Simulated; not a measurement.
# Charge state 0 of V_Cd in CdS (P6_3mc)

Aim: the structure, spin and electronic states of V_Cd in CdS (P6_3mc) with charge 0. The model is a cell of 72 host atoms with 1 Cd taken out.

Calculated with an electronic-structure code; plane-wave PAW DFT, r2SCAN; relaxation and single points of a defect supercell.

**1. Set-up**

The cell holds 71 atoms: 35 Cd and 36 S. Its edges and angles: a = 12.492 Å, b = 12.492 Å, c = 13.535 Å, α = 90.0°, β = 90.0°, γ = 120.0°. It derives from CdS (space group P6_3mc). Nearest the centre at fractional (0.444, 0.556, 0.500): S11 at 2.54 Å, S42 at 2.54 Å, S35 at 2.54 Å, S39 at 2.55 Å, Cd40 at 4.15 Å, Cd9 at 4.15 Å, Cd13 at 4.15 Å, Cd44 at 4.15 Å.

Coordinates:

```xyz
71
Lattice="12.4917 0.0000 0.0000 -6.2458 10.8181 0.0000 0.0000 0.0000 13.5350" Properties=species:S:1:pos:R:3 pbc="T T T"
Cd    2.0819    1.2020    3.3845
Cd    0.0000    2.4040    0.0007
S     2.0819    1.2020    5.9344
S     0.0000    2.4040    2.5506
Cd    2.0819    1.2020   10.1520
Cd    0.0000    2.4040    6.7682
S     2.0819    1.2020   12.7019
S     0.0000    2.4040    9.3181
Cd    0.0000    4.8080    3.3845
Cd   -2.0819    6.0101    0.0007
S     0.0000    4.8080    5.9344
S    -2.0819    6.0101    2.5506
Cd    0.0000    4.8080   10.1520
Cd   -2.0819    6.0101    6.7682
S     0.0000    4.8080   12.7019
S    -2.0819    6.0101    9.3181
Cd   -2.0819    8.4141    3.3845
Cd   -4.1639    9.6161    0.0007
S    -2.0819    8.4141    5.9344
S    -4.1639    9.6161    2.5506
Cd   -2.0819    8.4141   10.1520
Cd   -4.1639    9.6161    6.7682
S    -2.0819    8.4141   12.7019
S    -4.1639    9.6161    9.3181
Cd    6.2458    1.2020    3.3845
Cd    4.1639    2.4040    0.0007
S     6.2458    1.2020    5.9344
S     4.1639    2.4040    2.5506
Cd    6.2458    1.2020   10.1520
Cd    4.1639    2.4040    6.7682
S     6.2458    1.2020   12.7019
S     4.1639    2.4040    9.3181
Cd    4.1639    4.8080    3.3845
Cd    2.0819    6.0101    0.0007
S     4.1639    4.8080    5.9344
S     2.0819    6.0101    2.5506
Cd    4.1639    4.8080   10.1520
S     4.1639    4.8080   12.7019
S     2.0819    6.0101    9.3181
Cd    2.0819    8.4141    3.3845
Cd    0.0000    9.6161    0.0007
S     2.0819    8.4141    5.9344
S     0.0000    9.6161    2.5506
Cd    2.0819    8.4141   10.1520
Cd    0.0000    9.6161    6.7682
S     2.0819    8.4141   12.7019
S     0.0000    9.6161    9.3181
Cd   10.4097    1.2020    3.3845
Cd    8.3278    2.4040    0.0007
S    10.4097    1.2020    5.9344
S     8.3278    2.4040    2.5506
Cd   10.4097    1.2020   10.1520
Cd    8.3278    2.4040    6.7682
S    10.4097    1.2020   12.7019
S     8.3278    2.4040    9.3181
Cd    8.3278    4.8080    3.3845
Cd    6.2458    6.0101    0.0007
S     8.3278    4.8080    5.9344
S     6.2458    6.0101    2.5506
Cd    8.3278    4.8080   10.1520
Cd    6.2458    6.0101    6.7682
S     8.3278    4.8080   12.7019
S     6.2458    6.0101    9.3181
Cd    6.2458    8.4141    3.3845
Cd    4.1639    9.6161    0.0007
S     6.2458    8.4141    5.9344
S     4.1639    9.6161    2.5506
Cd    6.2458    8.4141   10.1520
Cd    4.1639    9.6161    6.7682
S     6.2458    8.4141   12.7019
S     4.1639    9.6161    9.3181
```

Screening for the image-charge correction: ε∞ = (6.29, 6.29, 6.38), ε0 = (9.82, 9.82, 10.49), computed on the host (DFPT, PBEsol, on the r2SCAN cell), and a cell off the functional's own equilibrium shifts the ionic part.

The cell's shortest repeat is 12.5 Å.

**2. Geometry, r2SCAN**

Each atom starts 0.05 Å or so off its site in a random direction: a symmetric start keeps its symmetry, and would miss off-centre moves and Jahn–Teller distortions. Forces are taken at one point at (¼, ¼, ¼).

A first try with fixed occupations did not converge (80 cycles in all, 11 s). This run has a Fermi–Dirac width of 0.01 eV.

q0.relax_smeared/input.yaml reads:

```yaml
crystal:
  lattice:
    - [4.16389211, -3.0e-08, 0.0]
    - [-2.08194603, 3.60603636, 0.0]
    - [0.0, 0.0, 6.76750658]
  atoms:
    - { symbol: Cd, position: [0.66666667, 0.33333333, 0.50010523] }
    - { symbol: Cd, position: [0.33333333, 0.66666667, 0.00010523] }
    - { symbol: S, position: [0.66666667, 0.33333333, 0.87689477] }
    - { symbol: S, position: [0.33333333, 0.66666667, 0.37689477] }
  supercell: [3, 3, 2]
  defects: [{ vacancy: 37 }]
basis:
  ecutwfc: 500
  xc_grid: 2
hamiltonian:
  xc: r2scan
  pseudopotentials: { kind: paw, paw: { folder: soft_1 } }
kpoints:
  mp_grid: { grid: [1, 1, 1], shift: [0.25, 0.25, 0.25] }
scf:
  occupations: { method: fermi_dirac, width: 0.01 }
  max_iter: 80
output:
  forces: true
  charged_corrections: { epsilon: [6.29, 6.29, 6.38], static_epsilon: [9.82, 9.82, 10.49] }
relax:
  f_tol: 0.02
  max_steps: 80
  random_displacement: { amplitude: 0.05, seed: 6030 }
checkpoint:
  write: "../q0.relax_smeared.run"
  compress: false
  write_wavefunctions: true
  write_every: 100000
```

Launch:

```console
$ dft run input.yaml --threads 6 --pin off --max-ram 37683MiB --backend cuda --events-out ev --progress --plain --runs-dir out
```

Numbers of over 12 decimals in the logs are rounded to 6 here.

Log:

```text
[... repeated set-up lines and file paths are left out, and long positions are rounded to six places ...]
Engine: dft, x86_64-unknown-linux-gnu
Pseudopotentials: kind: paw
Pseudopotential: Cd, paw, valence charge 20, recommended cutoff 500 eV (meta_gga), soft_1/Cd.paw
Pseudopotential: S, paw, valence charge 6, recommended cutoff 500 eV (meta_gga), soft_1/S.paw
Functional definition: r2SCAN
  parameter k0 = 0.174
  parameter k1 = 0.065
  parameter a1 = 4.9479
  exchange = r2scan_x(k0 = k0, k1 = k1, a1 = a1)
  correlation = r2scan_c
device memory: the entry about to start is reckoned to put 8.5 GiB on a device that reports 38.5 GiB free
GPU FFT provider: cuFFT
GPU libraries: cuBLAS 13.8.2, cuFFT 12.4.0, cuSOLVER 12.3.4
Crystal: 71 atoms, lattice volume = 1829.072 Å³
Basis set: ecut = 500 eV, 46549 PW (Γ), exchange–correlation on 192×192×200 points (8 copies of the dense FFT grid, shifted against one another)
Bands: 550, of which v1, the nominal top of the filled ones, is band 458 counted from 1 (457 counted from 0)
Symmetry: 1 space group operations
k-points: 1
Non-local potential: Cd, projectors of the file, l = 0: 3, l = 1: 2, l = 2: 2, l = 3: 1
Non-local potential: S, projectors of the file, l = 0: 2, l = 1: 2, l = 2: 1
PAW form: soft (Blöchl's): semilocal exchange-correlation on the pseudo side does not see the compensation charge
PAW frozen core: Cd, regenerated for the run's functional (the file was generated under x = pbe(κ = 0.804, μ = 0.219515), c = pbe(β = 0.066725))
PAW frozen core: S, regenerated for the run's functional (the file was generated under x = pbe(κ = 0.804, μ = 0.219515), c = pbe(β = 0.066725))
PAW one-centre angular grid: Cd, 590 points (default); XC on 160 Gauss nodes
PAW one-centre angular grid: S, 302 points (default); XC on 160 Gauss nodes
Initial density: superposition of atomic densities (chi_scale 0.1, normalization cell, long waves kept (reshape's long-wave potential 0.20 eV rms))
Initial wavefunctions: pseudopotential atomic-orbital guess
GPU buffer pool allocated for 921600 grid points (all kernels)
GPU transforms: local potential and band sums: pruned to the plane-wave sphere, on 96×96×100
Functional: x = r2scan, c = r2scan; τ floored in thin density (d = 2e-4 eV/Å³)
iter 1 solved again at ethr=1.64e-3 eV; its pass at ethr=3.10e-3 eV (dr2=1.50e1 eV) is discarded
SCF iter   1: F=—  HF=-322050.776355 eV  |F-HF|=—  |Δ(HF+E_count)|=         —  Δρ=3.12e-2  dr2=1.50e1  dr2_τ=5.50e-1  ethr=1.64e-3  ⟨swp⟩=4.0  Hψ=2706  notcnv=0
preconditioner: auto → LDOS  [insulator: Δε(μ)=0.070 eV  Ē_g=12.108 eV  σ=0.010 eV  W_gap=0.94  n_scr=442 (ndim 8)  ℏωp=21.9 eV  f_vac=0.086  D(μ)=11.45/eV (n_scr^D=28)  ε∞_Penn≈4.3  β→1.0]
SCF iter   2: F=—  HF=-322054.251273 eV  |F-HF|=—  |Δ(HF+E_count)|=    3.47e0  Δρ=2.26e-2  dr2=8.66e0  dr2_τ=3.42e-1  ethr=1.64e-3  ⟨swp⟩=7.0  Hψ=1220  notcnv=0
SCF iter   3: F=—  HF=-322051.176209 eV  |F-HF|=—  |Δ(HF+E_count)|=    3.08e0  Δρ=4.23e-3  dr2=3.93e-1  dr2_τ=4.04e-3  ethr=9.45e-4  ⟨swp⟩=3.0  Hψ=1065  notcnv=0  defer=87
SCF iter   4: F=—  HF=-322051.173289 eV  |F-HF|=—  |Δ(HF+E_count)|=   2.92e-3  Δρ=1.25e-3  dr2=1.13e-1  dr2_τ=1.18e-3  ethr=4.29e-5  ⟨swp⟩=3.0  Hψ=881  notcnv=0  defer=87
SCF iter   5: F=—  HF=-322051.181046 eV  |F-HF|=—  |Δ(HF+E_count)|=   7.76e-3  Δρ=9.68e-4  dr2=7.38e-2  dr2_τ=2.24e-4  ethr=1.23e-5  ⟨swp⟩=2.0  Hψ=575  notcnv=0  defer=87
SCF iter   6: F=—  HF=-322051.186585 eV  |F-HF|=—  |Δ(HF+E_count)|=   5.54e-3  Δρ=7.57e-4  dr2=4.30e-2  dr2_τ=1.73e-4  ethr=8.05e-6  ⟨swp⟩=2.0  Hψ=575  notcnv=0  defer=87
SCF iter   7: F=—  HF=-322051.191266 eV  |F-HF|=—  |Δ(HF+E_count)|=   4.68e-3  Δρ=5.06e-4  dr2=1.45e-2  dr2_τ=1.13e-4  ethr=4.70e-6  ⟨swp⟩=2.0  Hψ=575  notcnv=0  defer=87
SCF iter   8: F=—  HF=-322051.198843 eV  |F-HF|=—  |Δ(HF+E_count)|=   7.58e-3  Δρ=3.07e-4  dr2=4.03e-3  dr2_τ=3.07e-5  ethr=1.59e-6  ⟨swp⟩=2.0  Hψ=535  notcnv=0  defer=87
SCF iter   9: F=—  HF=-322051.170818 eV  |F-HF|=—  |Δ(HF+E_count)|=   2.80e-2  Δρ=1.96e-4  dr2=1.55e-3  dr2_τ=1.50e-5  ethr=4.40e-7  ⟨swp⟩=2.0  Hψ=837  notcnv=0  defer=87
SCF iter  10: F=—  HF=-322051.170716 eV  |F-HF|=—  |Δ(HF+E_count)|=   1.02e-4  Δρ=1.05e-4  dr2=4.75e-4  dr2_τ=4.40e-6  ethr=1.69e-7  ⟨swp⟩=2.0  Hψ=750  notcnv=0  defer=87
SCF iter  11: F=—  HF=-322051.170697 eV  |F-HF|=—  |Δ(HF+E_count)|=   1.91e-5  Δρ=6.70e-5  dr2=2.23e-4  dr2_τ=1.43e-6  ethr=5.19e-8  ⟨swp⟩=2.0  Hψ=747  notcnv=0  defer=87
SCF iter  12: F=—  HF=-322051.170690 eV  |F-HF|=—  |Δ(HF+E_count)|=   6.98e-6  Δρ=4.33e-5  dr2=9.32e-5  dr2_τ=7.87e-7  ethr=2.44e-8  ⟨swp⟩=2.0  Hψ=747  notcnv=0  defer=87
SCF iter  13: F=—  HF=-322051.170682 eV  |F-HF|=—  |Δ(HF+E_count)|=   7.71e-6  Δρ=2.85e-5  dr2=4.23e-5  dr2_τ=1.70e-7  ethr=1.02e-8  ⟨swp⟩=3.0  Hψ=747  notcnv=0  defer=87
SCF iter  14: F=—  HF=-322051.170681 eV  |F-HF|=—  |Δ(HF+E_count)|=   9.92e-7  Δρ=1.94e-5  dr2=2.12e-5  dr2_τ=1.10e-7  ethr=4.62e-9  ⟨swp⟩=2.0  Hψ=469  notcnv=0  defer=87
SCF iter  15: F=-322051.170674 eV  HF=-322051.170680 eV  |F-HF|=6.26e-6  |Δ(HF+E_count)|=   1.27e-6  Δρ=1.10e-5  dr2=7.35e-6  dr2_τ=5.60e-8  ethr=1.09e-9  ⟨swp⟩=3.0  Hψ=1516  notcnv=0
SCF 1 converged in 15 iterations: F = -322051.170674 eV  dr2 = 7.35e-6
  greatest PAW one-centre occupation: 1.002 electrons in one spin orbital (limit 2), on the Cd atom at site 29 (counted from 0), in its partial waves of l = 0
relax step   1: F+E_penalty+E_count = -322051.17067358 eV  Δ(F+E_penalty+E_count) = +0.000e0 eV  max|allowed force component| = 7.477e-1 eV/Å  Δτ_max = 0.0000 Å  (15 SCF iters, dr2 threshold 1.00e-5 eV, accepted)
[... the SCF cycles and remarks between the steps are left out from here to the last step ...]
relax step   2: F+E_penalty+E_count = -322051.90954433 eV  Δ(F+E_penalty+E_count) = -7.389e-1 eV  max|allowed force component| = 1.919e-1 eV/Å  Δτ_max = 0.1087 Å  (11 SCF iters, dr2 threshold 3.49e-5 eV, accepted)
relax step   3: F+E_penalty+E_count = -322051.96504061 eV  Δ(F+E_penalty+E_count) = -5.550e-2 eV  max|allowed force component| = 7.568e-2 eV/Å  Δτ_max = 0.0484 Å  (12 SCF iters, dr2 threshold 2.30e-6 eV, accepted)
relax step   4: F+E_penalty+E_count = -322051.97417206 eV  Δ(F+E_penalty+E_count) = -9.131e-3 eV  max|allowed force component| = 2.765e-2 eV/Å  Δτ_max = 0.0246 Å  (14 SCF iters, accepted)
SCF iter   1: F=—  HF=-322051.881774 eV  |F-HF|=—  |Δ(HF+E_count)|=         —  Δρ=5.69e-4  dr2=4.83e-3  dr2_τ=1.25e-1  ethr=5.33e-6  ⟨swp⟩=5.0  Hψ=1532  notcnv=0  defer=87
SCF iter   2: F=—  HF=-322051.952398 eV  |F-HF|=—  |Δ(HF+E_count)|=   7.06e-2  Δρ=4.02e-4  dr2=5.68e-3  dr2_τ=1.55e-4  ethr=5.27e-7  ⟨swp⟩=3.0  Hψ=1100  notcnv=0  defer=87
SCF iter   3: F=—  HF=-322051.962250 eV  |F-HF|=—  |Δ(HF+E_count)|=   9.85e-3  Δρ=1.49e-4  dr2=5.46e-4  dr2_τ=4.71e-6  ethr=5.27e-7  ⟨swp⟩=2.0  Hψ=804  notcnv=0  defer=87
SCF iter   4: F=—  HF=-322051.951448 eV  |F-HF|=—  |Δ(HF+E_count)|=   1.08e-2  Δρ=6.81e-5  dr2=2.13e-4  dr2_τ=4.55e-6  ethr=5.96e-8  ⟨swp⟩=2.0  Hψ=893  notcnv=0  defer=87
SCF iter   5: F=—  HF=-322051.951372 eV  |F-HF|=—  |Δ(HF+E_count)|=   7.62e-5  Δρ=4.00e-5  dr2=7.78e-5  dr2_τ=8.78e-7  ethr=2.33e-8  ⟨swp⟩=3.0  Hψ=753  notcnv=0  defer=87
SCF iter   6: F=—  HF=-322051.975260 eV  |F-HF|=—  |Δ(HF+E_count)|=   2.39e-2  Δρ=2.33e-5  dr2=3.09e-5  dr2_τ=2.48e-7  ethr=8.49e-9  ⟨swp⟩=3.0  Hψ=1000  notcnv=0  defer=87
SCF iter   7: F=—  HF=-322051.975258 eV  |F-HF|=—  |Δ(HF+E_count)|=   2.51e-6  Δρ=1.11e-5  dr2=7.47e-6  dr2_τ=4.14e-8  ethr=3.38e-9  ⟨swp⟩=2.0  Hψ=570  notcnv=0  defer=87
SCF iter   8: F=—  HF=-322051.975257 eV  |F-HF|=—  |Δ(HF+E_count)|=   4.91e-7  Δρ=6.56e-6  dr2=2.77e-6  dr2_τ=1.66e-8  ethr=8.15e-10  ⟨swp⟩=3.0  Hψ=751  notcnv=0  defer=87
SCF iter   9: F=—  HF=-322051.975257 eV  |F-HF|=—  |Δ(HF+E_count)|=   1.70e-7  Δρ=3.83e-6  dr2=8.93e-7  dr2_τ=4.06e-9  ethr=3.02e-10  ⟨swp⟩=2.0  Hψ=478  notcnv=0  defer=87
SCF iter  10: F=—  HF=-322051.975257 eV  |F-HF|=—  |Δ(HF+E_count)|=   8.05e-8  Δρ=2.28e-6  dr2=3.27e-7  dr2_τ=1.24e-9  ethr=9.75e-11  ⟨swp⟩=2.0  Hψ=470  notcnv=0  defer=87
SCF iter  11: F=-322051.975257 eV  HF=-322051.975257 eV  |F-HF|=7.82e-8  |Δ(HF+E_count)|=   2.11e-8  Δρ=1.22e-6  dr2=8.95e-8  dr2_τ=7.53e-10  ethr=1.09e-11  ⟨swp⟩=3.0  Hψ=1582  notcnv=0
SCF 5 converged in 11 iterations: F = -322051.975257 eV  dr2 = 8.95e-8
relax step   5: F+E_penalty+E_count = -322051.97525672 eV  Δ(F+E_penalty+E_count) = -1.085e-3 eV  max|allowed force component| = 7.744e-3 eV/Å  Δτ_max = 0.0137 Å  (11 SCF iters, accepted)
NSCF: frozen V_eff on 1 k-points
the band table was solved once a step of the walk had ended and its energy, with any forces and stress, was formed, with the checks that follow a solve (2549 applications of the Hamiltonian). They found nothing against the state; [...]
iter 1 solved again at ethr=9.73e-12 eV; its pass at ethr=3.10e-3 eV (dr2=8.91e-8 eV) is discarded
SCF iter   1: F=—  HF=-322051.975257 eV  |F-HF|=—  |Δ(HF+E_count)|=         —  Δρ=1.22e-6  dr2=8.95e-8  dr2_τ=7.60e-10  ethr=9.73e-12  ⟨swp⟩=2.0  Hψ=1985  notcnv=0
SCF iter   2: F=-322051.975257 eV  HF=-322051.975257 eV  |F-HF|=4.34e-8  |Δ(HF+E_count)|=   2.85e-9  Δρ=9.36e-7  dr2=4.96e-8  dr2_τ=4.42e-10  ethr=9.73e-12  ⟨swp⟩=3.0  Hψ=1330  notcnv=0
SCF 6 converged in 2 iterations: F = -322051.975257 eV  dr2 = 4.96e-8
NSCF: frozen V_eff on 1 k-points
the band table was solved once a step of the walk had ended and its energy, with any forces and stress, was formed, with the checks that follow a solve (2012 applications of the Hamiltonian). They found nothing against the state; [...]
SCF converged after 2 iterations
Free energy (F): -322051.975257 eV
Harris-Foulkes:  -322051.975257 eV  (|F-HF|=4.34e-8)
Internal energy: -322051.953884 eV  (E = F + TS)
E sigma→0 (E₀):  -322051.964570 eV
Entropy (-TS):   -0.021373 eV (-0.301 meV/atom)
Fermi energy:    5.926237 eV
--- Per-component energies (eV) ---
  E_band       = -19150.032840
  E_kinetic    = 19187.944763
  E_local      = -145360.953817  (includes V_loc(G=0)·N_el)
  E_nonlocal   = 5488.109037
  E_hartree    = 66137.461451
  E_xc         = -8209.248125
  E_vxc        = -10768.658420  (∫ρ·V_xc dr)
  E_paw        = -166478.434930  (= ΣΔE_a)
  E_vpaw       = -20643.561300  (= ΣTr[D̂ρ^β])
  E_aug_tail   = 0.000359  (compensation charges beyond the density's cutoff)
  E_vtau       = 672.169332  (kinetic-family band-sum trace: ∫τ·v_τ [+ j·A + Jᵃ·Aᵃ] dr)
  E_ewald      = -92793.114253
  E_core_change = -23.718368  (= ΣΔE_core)
  E_smearing   = -0.021373  (= −TS)
  E_closure    = 0.000000  (closes the sum)
  Σ components = -322051.975257   (vs F -322051.975257, Δ=0.00e0)
--- Forces (eV/Å), atoms counted from 1 ---
  atom   1  Cd     0.00484825    -0.00197707     0.00446757
  atom   2  Cd    -0.00105319    -0.00017864     0.00296073
  [... 6 atoms left out ...]
  atom   9  Cd    -0.00273518    -0.00516742     0.00163634
  [... 1 atom left out ...]
  atom  11  S     -0.00076418    -0.00098344    -0.00198584
  [... 1 atom left out ...]
  atom  13  Cd     0.00021058    -0.00201046     0.00311273
  [... 19 atoms left out ...]
  atom  33  Cd    -0.00308084     0.00117820    -0.00494073
  [... 1 atom left out ...]
  atom  35  S      0.00323358    -0.00227958     0.00263074
  [... 1 atom left out ...]
  atom  37  Cd     0.00085583     0.00047393     0.00740642
  [... 1 atom left out ...]
  atom  39  S      0.00073272    -0.00342930    -0.00209659
  atom  40  Cd     0.00162928     0.00114607     0.00077246
  [... 1 atom left out ...]
  atom  42  S     -0.00174654     0.00461375    -0.00082197
  [... 1 atom left out ...]
  atom  44  Cd    -0.00083835     0.00563455     0.00018859
  [... 27 atoms left out ...]
  max |Σ_I F_I| component: 2.56e-2 eV/Å
--- Band table (eV) ---
  k-point 0: bands = ["-98.0407", "-98.0366", "-98.0337", "-98.0225", [... 542 left out ...] "13.5158", "13.5482", "13.5671", "13.5732"]
--- Relaxed structure (5 steps of the walk, 5 accepted, 0 SCFs on fresh bases) ---
  F+E_penalty+E_count = -322051.97525672 eV   max|allowed force component| = 7.744e-3 eV/Å
  atoms:
    - { symbol: Cd, position: [0.222853, 0.110907, 0.250135] }
    - { symbol: Cd, position: [0.111315, 0.223356, -0.000441] }
    [... 6 atoms left out ...]
    - { symbol: Cd, position: [0.225872, 0.444597, 0.257225] }
    [... 1 atom left out ...]
    - { symbol: S, position: [0.230738, 0.449116, 0.441999] }
    [... 1 atom left out ...]
    - { symbol: Cd, position: [0.230358, 0.447826, 0.745290] }
    [... 19 atoms left out ...]
    - { symbol: Cd, position: [0.555710, 0.444016, 0.254986] }
    [... 1 atom left out ...]
    - { symbol: S, position: [0.553280, 0.446254, 0.439748] }
    [... 1 atom left out ...]
    - { symbol: Cd, position: [0.553156, 0.447652, 0.744423] }
    [... 1 atom left out ...]
    - { symbol: S, position: [0.445115, 0.556185, 0.677930] }
    - { symbol: Cd, position: [0.555276, 0.773544, 0.256658] }
    [... 1 atom left out ...]
    - { symbol: S, position: [0.551161, 0.769835, 0.441775] }
    [... 1 atom left out ...]
    - { symbol: Cd, position: [0.553143, 0.770214, 0.746105] }
    [... 27 atoms left out ...]
```

The job ended after 23 s (1 × NVIDIA H100 80GB HBM3 with 6 threads of AMD EPYC 7R13 (Zen 3), shared host; peak memory 3 GiB).

Step by step:

| step | energy less that of the first step (eV) | largest force component (eV/Å) |
| --- | --- | --- |
| 1 | 0.0000 | 0.7477 |
| 2 | -0.7389 | 0.1919 |
| 3 | -0.7944 | 0.0757 |
| 4 | -0.8035 | 0.0277 |
| 5 | -0.8046 | 0.0077 |

The atoms that moved most (Å, from the sites as typed, ahead of the random displacement, the mean shift of all atoms taken out):

| atom | dx | dy | dz | length |
| --- | --- | --- | --- | --- |
| S39 | 0.000 | 0.008 | -0.141 | 0.141 |
| Cd9 | 0.040 | 0.003 | 0.099 | 0.107 |
| Cd13 | 0.076 | 0.038 | -0.063 | 0.106 |
| Cd40 | 0.019 | -0.045 | 0.091 | 0.103 |
| S11 | 0.073 | 0.052 | 0.050 | 0.102 |
| Cd37 | -0.054 | 0.036 | -0.075 | 0.099 |
| S42 | -0.010 | -0.085 | 0.047 | 0.097 |
| Cd44 | 0.013 | -0.081 | -0.052 | 0.097 |

The largest force component ends at 0.0077 eV/Å, within the tolerance of 0.02 eV/Å. The energy fell by 0.80 eV, counted from the randomly displaced start.

Neighbours of the ideal centre at the end:

| atom | distance (Å) |
| --- | --- |
| S39 | 2.408 |
| S11 | 2.442 |
| S42 | 2.449 |
| S35 | 2.497 |
| Cd13 | 4.047 |
| Cd9 | 4.049 |
| Cd40 | 4.051 |
| Cd37 | 4.054 |
| Cd44 | 4.060 |
| Cd6 | 4.097 |
| Cd14 | 4.097 |
| Cd69 | 4.098 |
| Cd45 | 4.098 |
| Cd33 | 4.100 |
| Cd61 | 4.102 |
| Cd30 | 4.107 |

(Part 1 of 2 ends here.)

[Logs are printed without paths, hosts, clocks, repeated set-up lines and the standing remarks that a program may print on its own settings, such as how far it seeks lower states.]

[Hosts, paths, dates, database ids (printed as entryN), source tags and the programs' standing remarks are cut or masked in the printed files.]

[A defect's name tells the site on which it was built; relaxed atoms can leave that site.]

[For some hosts the program warned that the k-mesh of the response run may be too coarse for force constants and the static dielectric constant; such warnings are not shown here.]
